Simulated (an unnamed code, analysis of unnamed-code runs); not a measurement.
**AlH3 (R-3c):Al_i (6-fold void), thermodynamic levels from a 64-atom cell**

Charge states of Al_i (6-fold void) in AlH3 (R-3c), set against the band edges. Model: a cell of 64 host atoms with 1 Al put in.

Calculated with the unnamed code; place-levels on r2SCAN runs: charge-transition levels and formation energies with image-charge correction and potential alignment at the atomic sites; PAW set soft_1.

**1. Starting point**

The cell holds 65 atoms: 17 Al and 48 H. Cell: a = 9.361 Å, b = 9.361 Å, c = 9.361 Å, α = 56.5°, β = 56.5°, γ = 56.5°. It derives from AlH3 (space group R-3c). Nearest the centre at fractional (0.091, 0.091, 0.091): Al65 at 0.00 Å, H16 at 1.81 Å, H36 at 1.81 Å, H19 at 1.81 Å, H37 at 1.84 Å, H22 at 1.84 Å, H15 at 1.84 Å, Al2 at 2.13 Å.

The host's dielectric constants go in as inputs: (5.03, 5.03, 5.22) for the electrons alone, (11.55, 11.55, 14.49) with the ions, computed on the host (DFPT, PBEsol, on the LDA cell), and a cell off the functional's own equilibrium shifts the ionic part.

The cell's shortest repeat is 8.9 Å.

**2. Charge states**

Levels follow from differences of total energies between charge states, each relaxed by itself.

Random displacements of about 0.05 Å break the site symmetry at the start, so that the relaxation can reach a distorted minimum if there is one. Forces are taken at the zone centre alone. The cell holds 2 electrons fewer than the neutral one, with a uniform background that keeps it neutral on the whole. The electron count is odd, so at least one spin is unpaired; this run locks the moment at 1 μB.

The sampling was tested on the host first: at the k-points planned (1x1x1 Gamma-centred) its energy lies 0.024 eV an atom from the dense-mesh value, so the final energies take a denser sampling.

One of the inputs; charge, spin and start change from state to state.

qp2_M1.relax_smeared/input.yaml

```yaml
crystal:
  lattice:
    - [4.43078852, 2.55811698, 7.83939977]
    - [-4.43078852, 2.55811698, 7.83939977]
    - [0.0, -5.11623385, 7.8393998]
  atoms:
    - { symbol: Al, position: [0.25, 0.25, 0.25] }
    - { symbol: Al, position: [0.0, 0.0, 0.0] }
    - { symbol: H, position: [0.18873475, 0.375, 0.06126525] }
    - { symbol: H, position: [0.375, 0.06126525, 0.18873475] }
[... 3 atom lines left out ...]
    - { symbol: H, position: [0.06126525, 0.18873475, 0.375] }
    - { symbol: Al, position: [0.25, 0.25, 0.75] }
    - { symbol: Al, position: [0.0, 0.0, 0.5] }
[... 3 atom lines left out ...]
    - { symbol: H, position: [0.125, 0.43873475, 0.81126525] }
    - { symbol: H, position: [0.31126525, 0.125, 0.93873475] }
    - { symbol: H, position: [0.06126525, 0.18873475, 0.875] }
    - { symbol: Al, position: [0.25, 0.75, 0.25] }
    - { symbol: Al, position: [0.0, 0.5, 0.0] }
    - { symbol: H, position: [0.18873475, 0.875, 0.06126525] }
[... 1 atom line left out ...]
    - { symbol: H, position: [0.43873475, 0.81126525, 0.125] }
    - { symbol: H, position: [0.125, 0.93873475, 0.31126525] }
[... 10 atom lines left out ...]
    - { symbol: Al, position: [0.75, 0.25, 0.25] }
    - { symbol: Al, position: [0.5, 0.0, 0.0] }
[... 1 atom line left out ...]
    - { symbol: H, position: [0.875, 0.06126525, 0.18873475] }
    - { symbol: H, position: [0.93873475, 0.31126525, 0.125] }
[... 1 atom line left out ...]
    - { symbol: H, position: [0.81126525, 0.125, 0.43873475] }
[... 25 atom lines left out ...]
    - { symbol: Al, position: [0.090567, 0.090567, 0.090567] }
  host:
    repeats: [2, 2, 2]
    atoms:
      - { symbol: Al, position: [0.5, 0.5, 0.5] }
      - { symbol: Al, position: [0.0, 0.0, 0.0] }
      # ... 6 more atoms of the perfect host
total_charge: 2
basis:
  ecutwfc: 500
  xc_grid: 2
hamiltonian:
  xc: r2scan
  pseudopotentials: { kind: paw, paw: { folder: soft_1 } }
kpoints:
  mp_grid: { grid: [1, 1, 1] }
magnetization:
  spin_polarized: true
  initial_magnetization: 1
  spin_locking: { lock_magnetization: hard }
scf:
  occupations: { method: fermi_dirac, width: 0.01 }
  max_iter: 60
output:
  forces: true
  charged_corrections:
    epsilon: [5.03, 5.03, 5.22]
    static_epsilon: [11.55, 11.55, 14.49]
    defect_position: [0.090567, 0.090567, 0.090567]
relax:
  f_tol: 0.01
  max_steps: 80
  random_displacement: { amplitude: 0.05, seed: 9576 }
checkpoint:
  write: "../qp2_M1.relax_smeared.run"
  compress: false
  write_wavefunctions: true
  write_every: 100000
```

Run with:

```console
$ dft run input.yaml --threads 4 --pin off --max-ram 7536MiB --backend cpu --events-out ev --progress --plain --runs-dir out
```

The relaxed structure is kept and the sampling changed to a 2×2×2 shifted mesh.

The run of this state that the levels use, under r2SCAN:

qp2_M1.point/input.yaml

```yaml
crystal:
  checkpoint: "../qp2_M1.relax_smeared.run"
  host: checkpoint
total_charge: 2
basis:
  ecutwfc: 500
  xc_grid: 2
hamiltonian:
  xc: r2scan
  pseudopotentials: { kind: paw, paw: { folder: soft_1 } }
kpoints:
  mp_grid: { grid: [2, 2, 2], shift: [0.5, 0.5, 0.5] }
magnetization:
  spin_polarized: true
  initial_magnetization: 1
  spin_locking: { lock_magnetization: hard }
scf:
  occupations: { method: fermi_dirac, width: 0.01 }
  max_iter: 60
output:
  forces: true
  eigenvalues: true
  charged_corrections:
    epsilon: [5.03, 5.03, 5.22]
    static_epsilon: [11.55, 11.55, 14.49]
    defect_position: [0.090567, 0.090567, 0.090567]
  eigenstates: { localisation: true }
  populations: true
  efg: {}
  band_densities: [{ bands: [v1, v1] }, { bands: [c1, c1] }]
  write_density: true
  write_potential: true
  volumetric_format: npy
  elf: true
checkpoint:
  read: "../qp2_M1.relax_smeared.run"
  write: "../qp2_M1.point.run"
  compress: false
  write_wavefunctions: false
  write_every: 100000
```

Relaxations under r2SCAN at the zone centre alone; times on 4 threads of Arm Neoverse V1, shared host:

```csv
charge,moment (μB),occupations,outcome,steps,largest displacement against the far atoms (Å),time
+2,1,fermi-dirac,converged,6,0.41,74 s
+3,0,fermi-dirac,converged,6,0.35,28 s
```

Single points under r2SCAN at a 2×2×2 shifted mesh; times on 4 threads of Arm Neoverse V1, shared host:

```csv
charge,moment (μB),occupations,outcome,time
+2,1,fermi-dirac,converged,83 s
+3,0,fermi-dirac,converged,27 s
```

Distances (Å) from Al65 to the nearest atoms after relaxation with r2SCAN:

```csv
charge,moment (μB),1.,2.,3.,4.,5.,6.
+2,1,H 1.70,H 1.70,H 1.70,H 1.75,H 1.76,H 1.76
+3,0,H 1.69,H 1.69,H 1.69,H 1.78,H 1.78,H 1.78
```

**3. place-levels, r2SCAN**

A charged cell interacts with its images and the background, and its potential has another zero than the host's. place-levels removes the first by a point-charge model, screened by the static dielectric constant since the ions have relaxed around the charge, and the second by comparing potentials at atoms far from the defect.

The host is a run of the defect-free crystal in the same cutoffs, grids and k-points, so that basis and sampling errors cancel in part in the differences. The host is run in a cell of 8 atoms on a matching mesh. Its band edges are searched through the zone by a band path, so the gap is smaller than, or equal to, that on the mesh. Chemical potentials are energies per atom of Al (fcc), run with the same functional and cutoff.

levels.point.yaml

```yaml
host:
  run: host.point.run
states: [qp2_M1.point.run, qp3.point.run]
geometry_from:
  qp2_M1.point.run: qp2_M1.relax_smeared.run
  qp3.point.run: qp3.relax_smeared.run
  host.point.run: host.relax.run
chemical_potentials:
  Al:
    energy: -540.418346
    dataset: <sha256 of the dataset>
epsilon: [5.03, 5.03, 5.22]
static_epsilon: [11.55, 11.55, 14.49]
vertical:
  - { from: qp2_M1.point.run, to: qp2_M1.point_neutral.run }
  - { from: qp3.point.run, to: qp3.point_neutral.run }
```

Run with:

```console
$ dft place-levels levels.point.yaml -- --threads 4 --pin off --max-ram 7536MiB
```

Numbers of over 12 decimals in the logs are rounded to 6 here.

The program printed:

```text
[... repeated set-up lines and file paths are left out, and long positions are rounded to six places ...]
(+3/+2) 2.799 eV above the valence edge, 0.246 eV under the conduction edge
formation energy of charge +3: -4.630 eV with the Fermi level at the valence edge
formation energy of charge +2: -1.831 eV with the Fermi level at the valence edge
vertical +2 to 0: no energy, since no alignment is typed
  the change from vertical[0].from (qp2_M1.point.run) to vertical[0].to (qp2_M1.point_neutral.run): by its potential at epsilon [5.03, 5.03, 5.22] it stands at 0.082 0.083 0.082, with an rms radius of about 4.1 Å (2.4 2.4 2.4 Å across the planes of the cell's [...]
vertical +3 to 0: no energy, since no alignment is typed
  the change from vertical[1].from (qp3.point.run) to vertical[1].to (qp3.point_neutral.run): by its potential at epsilon [5.03, 5.03, 5.22] it stands at 0.092 0.092 0.092, with an rms radius of about 3.8 Å (2.2 2.2 2.2 Å across the planes of the cell's [...]
  edges by r2scan, gap 3.045 eV; the host is sampled to repeats of 17.72 Å
  the defect's cells are sampled to repeats of 17.72 Å, like sampling
  charge +3: -9963.9806 eV with its correction of +2.772 eV, at epsilon [11.55, 11.55, 14.49], aligned at sites: +0.3065 eV, mean over 8 atomic sites at or beyond 4.43 Å from the defect at [0.0906, 0.0906, 0.0906], with +0.000000 for the charge's moments and [...]
  charge +2: -9960.3322 eV with its correction of +1.608 eV, at epsilon [11.55, 11.55, 14.49], aligned at sites: +0.3925 eV, mean over 8 atomic sites at or beyond 4.43 Å from the defect at [0.0906, 0.0906, 0.0906], with +0.000000 for the charge's moments and [...]
  of states[1] (qp3.point.run): it parts from the run at its places by a charge that spreads by about 2.2 Å along one vector (1.3 Å or more is wide), by its potential at epsilon [5.03, 5.03, 5.22], taken for that of held ions (one typed too small widens it), [...]
  of states[0] (qp2_M1.point.run): it parts from the run at its places by a charge that spreads by about 2.4 Å along one vector (1.3 Å or more is wide), by its potential at epsilon [5.03, 5.03, 5.22], taken for that of held ions (one typed too small widens [...]
  of vertical[0].from (qp2_M1.point.run): its sublattices stand up to 0.0374 Å off the host's, which by the two runs' forces adds about +0.09 eV to its energy against the host's, and moves the band edges: relax the crystal first, and build the cells on it; [...]
  vertical[0].to (qp2_M1.point_neutral.run): levels filled in part (TS 0.006 eV): its energy is of no whole electron's
  of vertical[0].to (qp2_M1.point_neutral.run): its moments are held at its close (magnetization.spin_locking), by a field of 0.160 eV a Bohr magneton, and its energy and levels are of the state that this holds: a run that lets them go can end lower; [...]
  of vertical[1].from (qp3.point.run): its sublattices stand up to 0.0415 Å off the host's, which by the two runs' forces adds about +0.10 eV to its energy against the host's, and moves the band edges: relax the crystal first, and build the cells on it; [...]
  vertical[1].to (qp3.point_neutral.run): levels filled in part (TS 0.005 eV): its energy is of no whole electron's
  of vertical[1].to (qp3.point_neutral.run): its moments are held at its close (magnetization.spin_locking), by a field of 0.172 eV a Bohr magneton, and its energy and levels are of the state that this holds: a run that lets them go can end lower; [...]
```

Run time: 0.3 s. Hardware: 4 threads of Arm Neoverse V1, shared host.

Levels between the charges placed, in eV above the valence top:

```csv
,gap (eV),(+3/+2)
r2SCAN,3.05,2.80
```

Corrections by state:

```csv
charge,moment (μB),image terms and alignment (eV),band filling (eV),ε used,"over the lowest of its charge, as the program ranks them, band filling apart (eV)"
+3,0.0,2.772,-,"principal values (11.55, 11.55, 14.49)",0.000
+2,1.0,1.608,-,"principal values (11.55, 11.55, 14.49)",0.000
```

The charged structures listed were also run neutral, and place-levels reads from each pair, by the potential or the spins, how wide the charge is by which they differ; that can be the carrier of either run.

```csv
charge,rms radius (Å),spread where it is widest against the cell (Å),wide from (Å),reading
+3,3.8,2.21,1.26,wide
+2,4.1,2.39,1.26,wide
```

The neutral runs of these pairs need not share the spin of the lowest neutral state, and very wide values only mean spread over the cell.

From the program's caveats on the states, each cut to its opening words:

- charge +3: it parts from the run at its places by a charge that spreads by about 2.2 Å along one vector (1.3 Å or more is wide), by its potential at epsilon [5.03, 5.03, [...]
- charge +3: its alignment with the host at atomic sites is doubtful: the mean over the far sites moves by -0.0504 eV from their farther parts to their nearer, more than [...]
- charge +3: its alignment with the host at atomic sites is doubtful: the bonds of the host's hydrogens, which are not read, differ in the charged cell from the host's by [...]
- charge +3: its sublattices stand up to 0.0415 Å off the host's, which by the two runs' forces adds about +0.10 eV to its energy against the host's, and moves the band [...]
- charge +2 (1 μB): it parts from the run at its places by a charge that spreads by about 2.4 Å along one vector (1.3 Å or more is wide), by its potential at epsilon [5.03, 5.03, [...]
- charge +2 (1 μB): its alignment with the host at atomic sites is doubtful: the mean over the far sites moves by -0.0705 eV from their farther parts to their nearer, more than [...]
- charge +2 (1 μB): the host's ions (past the first shell or, of a walk that freed a part, those that it held) aren't shown at rest: they stand up to 0.229 Å off their sites, 1.03 [...]
- charge +2 (1 μB): its sublattices stand up to 0.0374 Å off the host's, which by the two runs' forces adds about +0.09 eV to its energy against the host's, and moves the band [...]
- charge +2 (1 μB): its moments are held at its close (magnetization.spin_locking), by a field of 0.049 eV a Bohr magneton, and its energy and levels are of the state that this [...]
- charge +2 (1 μB): flagged: stability check not made

The host's formation energy from the elements is -0.067 eV per atom; it sets how far the chemical potentials can move.

Limit set by the element alone; other compounds of these elements are not counted. Chemical potentials from the elements' reference states: Al 0.00 eV, H -0.09 eV. Formation energies (Al-rich), with the Fermi level at the valence top and at the conduction bottom (gap 3.05 eV):

```csv
charge,at valence top (eV),at conduction bottom (eV),correction included (eV)
+3,-4.63,4.51,2.77
+2,-1.83,4.26,1.61
```

| Fermi level (eV) | lowest formation energy (eV) |
| --- | --- |
| 0.00 | -4.63 |
| 0.28 | -3.80 |
| 0.55 | -2.97 |
| 0.83 | -2.14 |
| 1.11 | -1.31 |
| 1.38 | -0.48 |
| 1.66 | 0.36 |
| 1.94 | 1.19 |
| 2.22 | 2.02 |
| 2.49 | 2.85 |
| 2.77 | 3.68 |
| 3.05 | 4.26 |

Limit set by the element alone; other compounds of these elements are not counted. Chemical potentials from the elements' reference states: H 0.00 eV, Al -0.27 eV. Formation energy by charge state (H-rich; gap 3.05 eV):

```csv
charge,at valence top (eV),at conduction bottom (eV),correction included (eV)
+3,-4.36,4.77,2.77
+2,-1.56,4.53,1.61
```

| Fermi level (eV) | lowest formation energy (eV) |
| --- | --- |
| 0.00 | -4.36 |
| 0.28 | -3.53 |
| 0.55 | -2.70 |
| 0.83 | -1.87 |
| 1.11 | -1.04 |
| 1.38 | -0.21 |
| 1.66 | 0.63 |
| 1.94 | 1.46 |
| 2.22 | 2.29 |
| 2.49 | 3.12 |
| 2.77 | 3.94 |
| 3.05 | 4.53 |

**4. Effect of the sampling**

The relaxations' own energies give the levels at their sampling, for comparison.

levels.relax_mesh.yaml

```yaml
host:
  run: host.relax.run
states: [qp2_M1.relax_smeared.run, qp3.relax_smeared.run]
chemical_potentials:
  Al:
    energy: -540.418346
    dataset: <sha256 of the dataset>
```

Run with:

```console
$ dft place-levels levels.relax_mesh.yaml -- --threads 4 --pin off --max-ram 7536MiB
```

The program printed:

```text
(+3/+2) 2.095 eV above the valence edge, 0.931 eV under the conduction edge
formation energy of charge +3: -4.881 eV with the Fermi level at the valence edge
formation energy of charge +2: -2.786 eV with the Fermi level at the valence edge
  edges by r2scan, gap 3.026 eV; the host is sampled to repeats of 8.86 Å
[... the lines on each state left out ...]
```

It took 0.1 s on 4 threads.

Levels between neighbouring charges, in eV above the valence top:

```csv
,gap (eV),(+3/+2)
the zone centre alone,3.03,2.10
a 2×2×2 shifted mesh,3.05,2.80
```

Going from the zone centre alone to a 2×2×2 shifted mesh moves the levels that carry no band-filling term by up to 0.70 eV and formation energies against the elements by up to 0.96 eV.

**5. Summary of results**

```json
{"gap of the host": "3.05 eV (r2SCAN)", "level (plus 3/plus 2)": "2.80 eV above the valence top", "lowest of the charges placed, just above the valence top (0.02 eV)": "+3", "lowest of the charges placed, just below the conduction bottom (0.02 eV)": "+2", "lowest formation energy at mid-gap of the charges run, Al-rich": "-0.06 eV", "lowest formation energy at mid-gap of the charges run, H-rich": "0.21 eV"}
```

**Reading.** Of the charges placed (+2 and +3), the lowest changes at 2.80 eV (+3/+2) above the valence top, in a gap of 3.05 eV. (+3/+2) lies nearer to a band edge than the share of the finite-size correction in it (1.16 eV), and that correction holds for a localised charge alone. Charges above +3 and below +2 were not placed, so these runs say nothing of levels that involve them. States placed: +3 at 0 μB; +2 at 1 μB. Other spin states or structures, where not listed, weren't placed. Corrections reach 2.8 eV, so the cell is small for these charges and their levels are rough. Going from the zone centre alone to a 2×2×2 shifted mesh moves the levels that carry no band-filling term by up to 0.70 eV and formation energies against the elements by up to 0.96 eV. The program doubts the alignment of potentials for at least one state, a sign that the cell is small. Limits: the images are only 8.9 Å apart; r2SCAN makes the gap too small and tends to spread out bound carriers; force components of up to 0.25 eV/Å remain in a run at the final settings.

[Logs are printed without paths, hosts, clocks, repeated set-up lines and the standing remarks that a program may print on its own settings, such as how far it seeks lower states.]

[Hosts, paths, dates, database ids (printed as entryN), source tags and the programs' standing remarks are cut or masked in the printed files.]

[Where a table of states has a column of steps, it counts the stored structures, which are thinned; the runs took as many ionic steps or more.]

[A defect's name tells the site on which it was built; relaxed atoms can leave that site.]

[For some hosts the program warned that the k-mesh of the response run may be too coarse for force constants and the static dielectric constant; such warnings are not shown here.]
